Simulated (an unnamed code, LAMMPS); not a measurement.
**Glassy 80GeO2-20K2O (mol %) (105 atoms): cheaper and dearer calculations compared**

One fixed geometry of glassy 80GeO2-20K2O (mol %) (105 atoms) is solved on a ladder of settings. A setting counts as converged where the r.m.s. difference of forces stays under 1 % of the r.m.s. force.

Main program and level: unnamed code; Kohn-Sham DFT, PBE, PAW (set soft_2), plane waves.

## 1. The starting structure

The cell holds 105 atoms: 28 Ge, 14 K and 63 O. Its edges and angles: a = 12.141 Å, b = 12.141 Å, c = 12.141 Å, α = 90.0°, β = 90.0°, γ = 90.0°. 105 atoms (28 Ge, 14 K, 63 O) placed at random at 3.46 g/cm³, melted at 4000 K for 10 ps at fixed volume with the Morse and Coulomb pair potential with partial charges (Pedone, Malavasi, Menziani, Cormack and Segre, J. Phys. Chem. B 110, 11780 (2006)). Quenched from 4000 K to 300 K at 10 K/ps and fixed volume, held 10 ps at zero pressure.

What the set-up can't give: The quench rate of 10 K/ps is orders of magnitude faster than experiment, which tends to freeze in extra defects. The starting topology of bonds comes from the classical model, and needn't be the one that DFT or experiment would give. Sampling is at Γ alone, for a cell whose shortest periodic width is 12 Å.

## 2. How the cell was made

A classical potential makes the cell.

This step: classical MD, Morse and Coulomb pair potential with partial charges (Pedone, Malavasi, Menziani, Cormack and Segre, J. Phys. Chem. B 110, 11780 (2006)) (LAMMPS 22 Jul 2025 - Update 4).

The input, in.lmp:

```
# melt-quench of Ge28K14O63
units metal
atom_style charge
boundary p p p
region box block 0 11.9825 0 11.9825 0 11.9825
create_box 3 box
mass 1 72.6300   # Ge
mass 2 39.0983   # K
mass 3 15.9990   # O
create_atoms 1 random 28 792646 NULL overlap 1.5 maxtry 2000
create_atoms 2 random 14 792653 NULL overlap 1.5 maxtry 2000
create_atoms 3 random 63 792660 NULL overlap 1.5 maxtry 2000
pair_style hybrid/overlay pedone 5.5 coul/long 8.0
pair_coeff * * coul/long
pair_coeff 1 3 pedone 0.158118 2.294230 2.261313 5   # Ge-O
pair_coeff 2 3 pedone 0.011612 2.062605 3.305308 5   # K-O
pair_coeff 3 3 pedone 0.042395 1.379316 3.618701 22   # O-O
set type 1 charge 2.4
set type 2 charge 0.6
set type 3 charge -1.2
kspace_style pppm 1.0e-4
neigh_modify delay 0 every 1 check yes
thermo_style custom step time temp pe press density
thermo_modify norm yes
timestep 0.002
thermo 100
min_style cg
minimize 1e-4 1e-4 200 2000
reset_timestep 0
velocity all create 4000 792647 mom yes dist gaussian
fix lim all nve/limit 0.05
fix lan all langevin 4000 4000 0.2 792648 zero yes
thermo 500
run 1000 post no
# [... 7 lines left out ...]
fix md all nvt temp 4000 300 0.2
run 185000 post no
unfix md
thermo 1666
fix md all npt temp 300 300 0.2 iso 0 0 2
run 5000 post no
unfix md
write_dump all custom glass.dump id type xs ys zs modify sort id
```

Command:

```bash
$ lmp -in in.lmp -log none -nocite
```

Numbers of over 12 decimals in the logs are rounded to 6 here.

What it wrote:

```text
LAMMPS (22 Jul 2025 - Update 4)
Created orthogonal box = (0 0 0) to (11.9825 11.9825 11.9825)
Created 28 atoms
Created 14 atoms
Created 63 atoms
PPPM initialization ...
  G vector (1/distance) = 0.37357171
  grid = 12 12 12
  estimated relative force accuracy = 7.9746999e-05
   Step          Time           Temp          PotEng         Press         Density
         0   0              0             -4.2951592      472890.59      3.4639733
        85   0.17           0             -13.705218      324.69308      3.4639733
Minimization stats:
  Stopping criterion = energy tolerance
  Energy initial, next-to-last, final =
     -4.29515922287097  -13.7038701566231  -13.7052176625124
  Force two-norm initial, final = 295.07795 2.7418638
  Iterations, force evaluations = 85 113
   Step          Time           Temp          PotEng         Press         Density
[... 7 lines left out ...]
      2499   4.998          3860.6865     -13.232609      28575.069      3.4639733
      3332   6.664          4150.309      -13.311818      29422.042      3.4639733
      4165   8.33           4428.6588     -13.209686      21521.386      3.4639733
      4998   9.996          3822.5271     -13.247539      38957.132      3.4639733
      5831   11.662         3811.2942     -13.278915      29221.197      3.4639733
[... 1 line left out ...]
   Step          Time           Temp          PotEng         Press         Density
[... 12 lines left out ...]
   Step          Time           Temp          PotEng         Press         Density
[... 1 line left out ...]
    191590   383.18         294.0046      -13.867024      1016.1651      3.3805658
    193256   386.512        295.52883     -13.862838     -1485.2974      3.4112289
    194922   389.844        322.5145      -13.870947      6173.6562      3.3220993
    196000   392            315.44415     -13.875811     -9027.8524      3.3296953
```

## 3. Plane-wave single point

The first run fixes the reference, at a cutoff of 420 eV.

The input, input.yaml:

```yaml
crystal:
  lattice:
    - [12.14146, 0.0, 0.0]
    - [0.0, 12.14146, 0.0]
    - [0.0, 0.0, 12.14146]
  atoms:
    - { symbol: Ge, position: [0.68382, 0.18917, 0.29409] }
    - { symbol: Ge, position: [0.39876, 0.46814, 0.64498] }
    - { symbol: Ge, position: [0.20645, 0.35509, 0.29838] }
    - { symbol: Ge, position: [0.59018, 0.01713, 0.57595] }
    - { symbol: Ge, position: [0.6342, 0.57989, 0.07325] }
    - { symbol: Ge, position: [0.38376, 0.69765, 0.46107] }
    - { symbol: Ge, position: [0.81027, 0.37954, 0.14374] }
    - { symbol: Ge, position: [0.67762, 0.3066, 0.78919] }
    - { symbol: Ge, position: [0.83872, 0.5198, 0.81571] }
    - { symbol: Ge, position: [0.88631, 0.19658, 0.93412] }
    - { symbol: Ge, position: [0.57874, 0.29649, 0.53331] }
    - { symbol: Ge, position: [0.09604, 0.64447, 0.45476] }
    - { symbol: Ge, position: [0.53045, 0.62529, 0.81223] }
    - { symbol: Ge, position: [0.18023, 0.5299, 0.97201] }
    - { symbol: Ge, position: [0.83722, 0.97487, 0.31473] }
    - { symbol: Ge, position: [0.60924, 0.55518, 0.40309] }
    - { symbol: Ge, position: [0.94729, 0.95927, 0.061] }
    - { symbol: Ge, position: [0.40234, 0.44433, 0.12794] }
    - { symbol: Ge, position: [0.85585, 0.92701, 0.5706] }
    - { symbol: Ge, position: [0.74179, 0.67663, 0.62723] }
    - { symbol: Ge, position: [0.4041, 0.95647, 0.36512] }
    - { symbol: Ge, position: [0.02295, 0.54686, 0.208] }
    - { symbol: Ge, position: [0.85253, 0.70513, 0.03038] }
    - { symbol: Ge, position: [0.44686, 0.23262, 0.93626] }
    - { symbol: Ge, position: [0.06536, 0.34895, 0.81284] }
    - { symbol: Ge, position: [0.14984, 0.40343, 0.57289] }
    - { symbol: Ge, position: [0.51806, 0.03373, 0.12034] }
    - { symbol: Ge, position: [0.42076, 0.84766, 0.70415] }
    - { symbol: K, position: [0.16449, 0.07014, 0.80106] }
    - { symbol: K, position: [0.02107, 0.78718, 0.78432] }
    - { symbol: K, position: [0.82815, 0.7146, 0.32242] }
    - { symbol: K, position: [0.21656, 0.67087, 0.68651] }
    - { symbol: K, position: [0.19032, 0.15063, 0.04245] }
    - { symbol: K, position: [0.13959, 0.03607, 0.25748] }
    - { symbol: K, position: [0.3367, 0.14394, 0.64963] }
    - { symbol: K, position: [0.30259, 0.70016, 0.21373] }
    - { symbol: K, position: [0.6686, 0.9013, 0.8687] }
    - { symbol: K, position: [0.87803, 0.18422, 0.61724] }
    - { symbol: K, position: [0.15541, 0.94516, 0.5559] }
    - { symbol: K, position: [0.8568, 0.46586, 0.41724] }
    - { symbol: K, position: [0.26459, 0.8475, 0.95777] }
    - { symbol: K, position: [0.58658, 0.77958, 0.23782] }
    - { symbol: O, position: [0.6862, 0.56651, 0.28791] }
    - { symbol: O, position: [0.91857, 0.44084, 0.21084] }
    - { symbol: O, position: [0.73163, 0.00675, 0.58087] }
    - { symbol: O, position: [0.7966, 0.11479, 0.32307] }
    - { symbol: O, position: [0.72987, 0.47401, 0.07186] }
    - { symbol: O, position: [0.5581, 0.92188, 0.05245] }
    - { symbol: O, position: [0.46698, 0.12494, 0.02289] }
    - { symbol: O, position: [0.33717, 0.39337, 0.2453] }
    - { symbol: O, position: [0.83058, 0.59043, 0.69097] }
    - { symbol: O, position: [0.39786, 0.77465, 0.58098] }
    - { symbol: O, position: [0.45734, 0.35158, 0.60152] }
    - { symbol: O, position: [0.30505, 0.5204, 0.05233] }
    - { symbol: O, position: [0.15909, 0.41249, 0.89419] }
    - { symbol: O, position: [0.16306, 0.25008, 0.22878] }
    - { symbol: O, position: [0.79924, 0.80083, 0.60426] }
    - { symbol: O, position: [0.68525, 0.30368, 0.64231] }
    - { symbol: O, position: [0.62368, 0.22389, 0.41585] }
    - { symbol: O, position: [0.45292, 0.74618, 0.8028] }
    - { symbol: O, position: [0.90907, 0.96234, 0.20021] }
    - { symbol: O, position: [0.08866, 0.96068, 0.04402] }
    - { symbol: O, position: [0.89408, 0.83743, 0.00382] }
    - { symbol: O, position: [0.5139, 0.53157, 0.13936] }
    - { symbol: O, position: [0.05066, 0.7471, 0.53815] }
    - { symbol: O, position: [0.61452, 0.10585, 0.19666] }
    - { symbol: O, position: [0.23748, 0.66607, 0.43841] }
    - { symbol: O, position: [0.25988, 0.44378, 0.65404] }
    - { symbol: O, position: [0.86026, 0.62375, 0.90982] }
    - { symbol: O, position: [0.1967, 0.34341, 0.44686] }
    - { symbol: O, position: [0.69045, 0.62908, 0.50269] }
    - { symbol: O, position: [0.95053, 0.43103, 0.80928] }
    - { symbol: O, position: [0.94626, 0.97237, 0.67206] }
    - { symbol: O, position: [0.54826, 0.14905, 0.60006] }
    - { symbol: O, position: [0.5343, 0.92649, 0.66808] }
    - { symbol: O, position: [0.07694, 0.52311, 0.5313] }
    - { symbol: O, position: [0.33092, 0.20284, 0.85959] }
    - { symbol: O, position: [0.72012, 0.69921, 0.07539] }
    [... 21 atom lines left out ...]
    - { symbol: O, position: [0.42605, 0.9894, 0.22939] }
    - { symbol: O, position: [0.08721, 0.3222, 0.67156] }
    - { symbol: O, position: [0.43814, 0.34368, 0.03567] }
    - { symbol: O, position: [0.51428, 0.98216, 0.44992] }
    - { symbol: O, position: [0.86696, 0.29175, 0.04316] }
    - { symbol: O, position: [0.40648, 0.56992, 0.55961] }
kpoints:
  mp_grid: { grid: [1, 1, 1] }
hamiltonian:
  xc: pbe
scf:
  occupations: { method: fixed }
output:
  forces: true
  stress: true
  populations: true
  dos:
    method: { smearing: { sigma: 0.15 } }
    de: 0.1
    projected: { site_lists: { Ge: [Ge], K: [K], O: [O] } }
  eigenvalues: true
  write_density: true
  write_potential: true
  volumetric_format: npy
```

Command:

```bash
$ dft run input.yaml --threads 4 --pin off --max-ram 8192MiB --backend cpu --events-out ev --progress --plain --runs-dir out
```

What it wrote:

```text
Engine: dft, aarch64-unknown-linux-gnu
Pseudopotentials: kind: paw
Pseudopotential: Ge, paw, valence charge 14, recommended cutoff 420 eV (normal), Ge.paw
Pseudopotential: K, paw, valence charge 9, recommended cutoff 420 eV (normal), K.paw
Pseudopotential: O, paw, valence charge 6, recommended cutoff 420 eV (normal), O.paw
Functional definition: PBE
  parameter kappa = 0.804
  parameter beta = 0.066725
  exchange = pbe_x(kappa = kappa, mu = beta*pi^2/3)
  correlation = pbe_c(beta = beta)
Crystal: 105 atoms, lattice volume = 1789.834 Å³
Basis set: ecut = 420 eV, 35033 PW (Γ), exchange–correlation on 180×180×180 points (8 copies of the dense FFT grid, shifted against one another)
Bands: 553, of which v1, the nominal top of the filled ones, is band 448 counted from 1 (447 counted from 0)
Symmetry: 1 space group operations
Space group: P1 (ITA 1), of the structure as read, at distance tolerance 1.2e-4 Å
k-points: 1
Non-local potential: Ge, projectors of the file, l = 0: 2, l = 1: 2, l = 2: 3, l = 3: 1
Non-local potential: K, projectors of the file, l = 0: 3, l = 1: 2, l = 2: 2
Non-local potential: O, projectors of the file, l = 0: 2, l = 1: 2, l = 2: 1
PAW form: soft (Blöchl's): semilocal exchange-correlation on the pseudo side does not see the compensation charge
PAW one-centre angular grid: Ge, 590 points (default); XC on 64 Gauss nodes
PAW one-centre angular grid: K, 110 points (default); XC on 64 Gauss nodes
PAW one-centre angular grid: O, 110 points (default); XC on 64 Gauss nodes
Initial density: superposition of atomic densities (neutral atoms: chi_scale 0, normalization atom), corrected by the library's trained network
Initial wavefunctions: pseudopotential atomic-orbital guess
Functional: x = pbe(κ = 0.804, μ = 0.219515), c = pbe(β = 0.066725)
SCF iter   1: F=—  HF=-177537.205779 eV  |F-HF|=—  |Δ(HF+E_count)|=         —  Δρ=2.83e-3  dr2=2.32e-1  ethr=1.77e-3  ⟨swp⟩=5.0  Hψ=1987  notcnv=0  defer=102
preconditioner: auto → Resta (q_TF=auto, 2.431 Å⁻¹)  ε∞=2.7  [insulator: Δε(μ)=1.444 eV  Ē_g=20.201 eV  n_scr=460 (ndim 8)  ℏωp=26.2 eV  f_vac=0.246  ε∞_Penn≈2.7]
SCF iter   2: F=—  HF=-177537.169411 eV  |F-HF|=—  |Δ(HF+E_count)|=   3.64e-2  Δρ=1.65e-3  dr2=4.63e-2  ethr=2.59e-5  ⟨swp⟩=2.0  Hψ=872  notcnv=0  defer=103
SCF iter   3: F=—  HF=-177537.165283 eV  |F-HF|=—  |Δ(HF+E_count)|=   4.13e-3  Δρ=7.08e-4  dr2=1.44e-2  ethr=5.16e-6  ⟨swp⟩=3.0  Hψ=700  notcnv=0  defer=103
SCF iter   4: F=—  HF=-177537.164201 eV  |F-HF|=—  |Δ(HF+E_count)|=   1.08e-3  Δρ=2.89e-4  dr2=1.59e-3  ethr=1.60e-6  ⟨swp⟩=2.0  Hψ=772  notcnv=0  defer=103
SCF iter   5: F=—  HF=-177537.164178 eV  |F-HF|=—  |Δ(HF+E_count)|=   2.29e-5  Δρ=1.49e-4  dr2=4.08e-4  ethr=1.77e-7  ⟨swp⟩=2.0  Hψ=770  notcnv=0  defer=103
SCF iter   6: F=—  HF=-177537.164196 eV  |F-HF|=—  |Δ(HF+E_count)|=   1.72e-5  Δρ=4.22e-5  dr2=3.20e-5  ethr=4.55e-8  ⟨swp⟩=2.0  Hψ=734  notcnv=0  defer=98
SCF iter   7: F=—  HF=-177537.168383 eV  |F-HF|=—  |Δ(HF+E_count)|=   4.19e-3  Δρ=2.20e-5  dr2=7.49e-6  ethr=3.57e-9  ⟨swp⟩=2.0  Hψ=987  notcnv=0  defer=96
SCF iter   8: F=—  HF=-177537.168386 eV  |F-HF|=—  |Δ(HF+E_count)|=   3.06e-6  Δρ=7.46e-6  dr2=9.88e-7  ethr=8.36e-10  ⟨swp⟩=2.0  Hψ=704  notcnv=0  defer=96
SCF iter   9: F=—  HF=-177537.168386 eV  |F-HF|=—  |Δ(HF+E_count)|=   4.33e-7  Δρ=3.07e-6  dr2=1.62e-7  ethr=1.10e-10  ⟨swp⟩=2.0  Hψ=891  notcnv=0  defer=96
SCF iter  10: F=-177537.168386 eV  HF=-177537.168386 eV  |F-HF|=1.57e-8  |Δ(HF+E_count)|=   9.10e-8  Δρ=1.28e-6  dr2=3.03e-8  ethr=1.12e-11  ⟨swp⟩=20.0  Hψ=4761  notcnv=0
SCF 1 converged in 10 iterations: F = -177537.168386 eV  dr2 = 3.03e-8
  greatest PAW one-centre occupation: 0.999 electrons in one spin orbital (limit 2), on the Ge atom at site 21 (counted from 0), in its partial waves of l = 2
SCF converged after 10 iterations
Free energy (F): -177537.168386 eV
Harris-Foulkes:  -177537.168386 eV  (|F-HF|=1.57e-8)
Internal energy: -177537.168386 eV  (E = F + TS)
E sigma→0 (E₀):  -177537.168386 eV
Fermi energy:    4.339900 eV
--- Per-component energies (eV) ---
  E_band       = -8662.191888
  E_kinetic    = 17786.125976
  E_local      = -137058.002085  (includes V_loc(G=0)·N_el)
  E_nonlocal   = 15163.779722
  E_hartree    = 58609.506373
  E_xc         = -8624.106299
  E_vxc        = -10014.440196  (∫ρ·V_xc dr)
  E_paw        = -77682.793580  (= ΣΔE_a)
  E_vpaw       = -11758.833371  (= ΣTr[D̂ρ^β])
  E_aug_tail   = 0.165787  (compensation charges beyond the density's cutoff)
  E_ewald      = -45731.844281
  E_smearing   = -0.000000  (= −TS)
  E_closure    = -0.000000  (closes the sum)
  Σ components = -177537.168386   (vs F -177537.168386, Δ=0.00e0)
--- Forces (eV/Å), atoms counted from 1 ---
  atom   1  Ge    -2.46445087    -2.48169281    -0.74378423
  atom   2  Ge     0.26851294    -0.23268517    -0.34475439
  atom   3  Ge     0.35254126     1.81504769     0.55474829
  atom   4  Ge    -1.46050369     0.23919124    -3.73837715
  atom   5  Ge     0.05631314    -1.72716406     0.42315757
  atom   6  Ge    -0.24031713    -1.70398086     1.91268998
  atom   7  Ge    -0.76028535    -0.33795536    -0.52557416
  atom   8  Ge    -1.19980355    -0.41563385    -0.38509939
  atom   9  Ge     0.90060920     0.46465824    -0.37416816
  atom  10  Ge    -1.48943932     2.37501879     1.48180691
  atom  11  Ge    -0.19873170    -0.22573345     1.14441622
  atom  12  Ge     1.21027596     0.89007264     0.26580729
  atom  13  Ge     0.98494848     1.00738095    -0.55703926
  atom  14  Ge     1.36214336     0.83785591     1.41280644
[...]
atom 104  O      0.49922379    -0.62923436    -0.64837920
  atom 105  O     -0.04483715     3.39989773    -2.96599068
  max |Σ_I F_I| component: 2.28e-5 eV/Å
--- Stress (GPa, compression-positive) ---
        5.872557      -0.655402      -1.002284
       -0.655402       7.060073      -0.122750
       -1.002285      -0.122750       3.686873
  P = ⅓ Tr σ = 5.5398 GPa (55.398 kbar)
--- Band table (eV) ---
  k-point 0: bands = ["-26.6501", "-25.9029", "-25.8213", "-25.6302", [... 537 levels ...], "12.2827", "12.3093", "12.3511", "12.3844", "12.3980", "12.4276", "12.4738", "12.4894", "12.5426", "12.5707", "12.5812", "12.5965"]
--- Löwdin populations: 105 sites ---
  site symbol       q [e]
     0     Ge     12.3511
     1     Ge     12.3752
     2     Ge     12.4301
[...]
104      O      6.8301
  spilling = 0.005336 (of n_electrons = 896.000000)
```

Wall time 2.7 min (4 threads of Arm Neoverse N1, shared host); peak memory 2.8 GiB.

Read from the output:

| Property | Result |
| --- | --- |
| free energy | -177537.1684 eV |
| free energy per atom | -1690.8302 eV/atom |
| SCF cycles | 10 |
| pressure | 5.54 GPa |
| r.m.s. force component | 1.258 eV/Å |
| longest force | 4.81 eV/Å |
| Fermi energy | 4.34 eV |
| gap (highest filled to lowest empty level) | 1.12 eV |
| spilling of the projection | 0.005336 |

The r.m.s. force component of 1.3 eV/Å and the pressure of 5.5 GPa set the scale for the differences below.

## 4. Functional LDA

LDA has no gradient correction and tends to overbind.

This step: Kohn-Sham DFT, LDA, PAW (set soft_2), plane waves (unnamed code).

input.yaml, the sections that differ from step 3:

```yaml
hamiltonian:
  xc: lda
output:
  forces: true
  stress: true
  populations: true
  dos:
    method: { smearing: { sigma: 0.1 } }
    de: 0.1
    projected: { site_lists: { Ge: [Ge], K: [K], O: [O] } }
  eigenvalues: true
# crystal, kpoints, scf: as in step 3
```

What it wrote:

```text
[...]
Crystal: 105 atoms, lattice volume = 1789.834 Å³
Basis set: ecut = 420 eV, 35033 PW (Γ)
Bands: 553, of which v1, the nominal top of the filled ones, is band 448 counted from 1 (447 counted from 0)
Symmetry: 1 space group operations
[...]
k-points: 1
[...]
SCF iter   1: F=—  HF=-173972.154368 eV  |F-HF|=—  |Δ(HF+E_count)|=         —  Δρ=1.34e-2  dr2=2.98e0  ethr=1.77e-3  ⟨swp⟩=5.0  Hψ=1835  notcnv=0  defer=102
[...]
SCF iter  10: F=—  HF=-173971.293847 eV  |F-HF|=—  |Δ(HF+E_count)|=   3.00e-7  Δρ=4.33e-6  dr2=3.22e-7  ethr=9.01e-11  ⟨swp⟩=2.0  Hψ=744  notcnv=0  defer=101
SCF iter  11: F=-173971.293847 eV  HF=-173971.293847 eV  |F-HF|=1.75e-8  |Δ(HF+E_count)|=   2.41e-8  Δρ=9.61e-7  dr2=2.18e-8  ethr=1.12e-11  ⟨swp⟩=13.0  Hψ=3473  notcnv=0
SCF 1 converged in 11 iterations: F = -173971.293847 eV  dr2 = 2.18e-8
[...]
SCF converged after 11 iterations
Free energy (F): -173971.293847 eV
[...]
Internal energy: -173971.293847 eV  (E = F + TS)
E sigma→0 (E₀):  -173971.293847 eV
Fermi energy:    3.914817 eV
[...]
Σ components = -173971.293847   (vs F -173971.293847, Δ=0.00e0)
--- Forces (eV/Å), atoms counted from 1 ---
  atom   1  Ge    -2.17885879    -2.42089611    -0.70238879
  atom   2  Ge     0.27929631    -0.08455460    -0.48980061
  atom   3  Ge     0.25530079     1.85320253     0.32587663
  atom   4  Ge    -1.51647461     0.26991629    -3.58072021
[...]
atom 105  O     -0.13543460     3.11653666    -2.64034671
  max |Σ_I F_I| component: 5.41e-5 eV/Å
--- Stress (GPa, compression-positive) ---
       -0.691328      -0.711257      -0.885014
       -0.711257       0.324795      -0.036845
       -0.885014      -0.036845      -3.193704
  P = ⅓ Tr σ = -1.1867 GPa (-11.867 kbar)
--- Band table (eV) ---
[...]
--- Löwdin populations: 105 sites ---
  site symbol       q [e]
     0     Ge     12.4052
     1     Ge     12.4289
     2     Ge     12.4825
[...]
104      O      6.8016
  spilling = 0.005555 (of n_electrons = 896.000000)
```

Run time: 2.7 min. Hardware: 4 threads; peak memory 2.6 GiB.

Forces differ from the reference by 210 meV/Å r.m.s., 17 % of their size; the pressure by -6.7 GPa and the gap by -0.095 eV.

[end of part 1 of 3]

[Logs are printed without paths, hosts, clocks, repeated set-up lines and the standing remarks that a program may print on its own settings, such as how far it seeks lower states.]

[Hosts, paths, dates, database ids (printed as entryN), source tags and the programs' standing remarks are cut or masked in the printed files.]
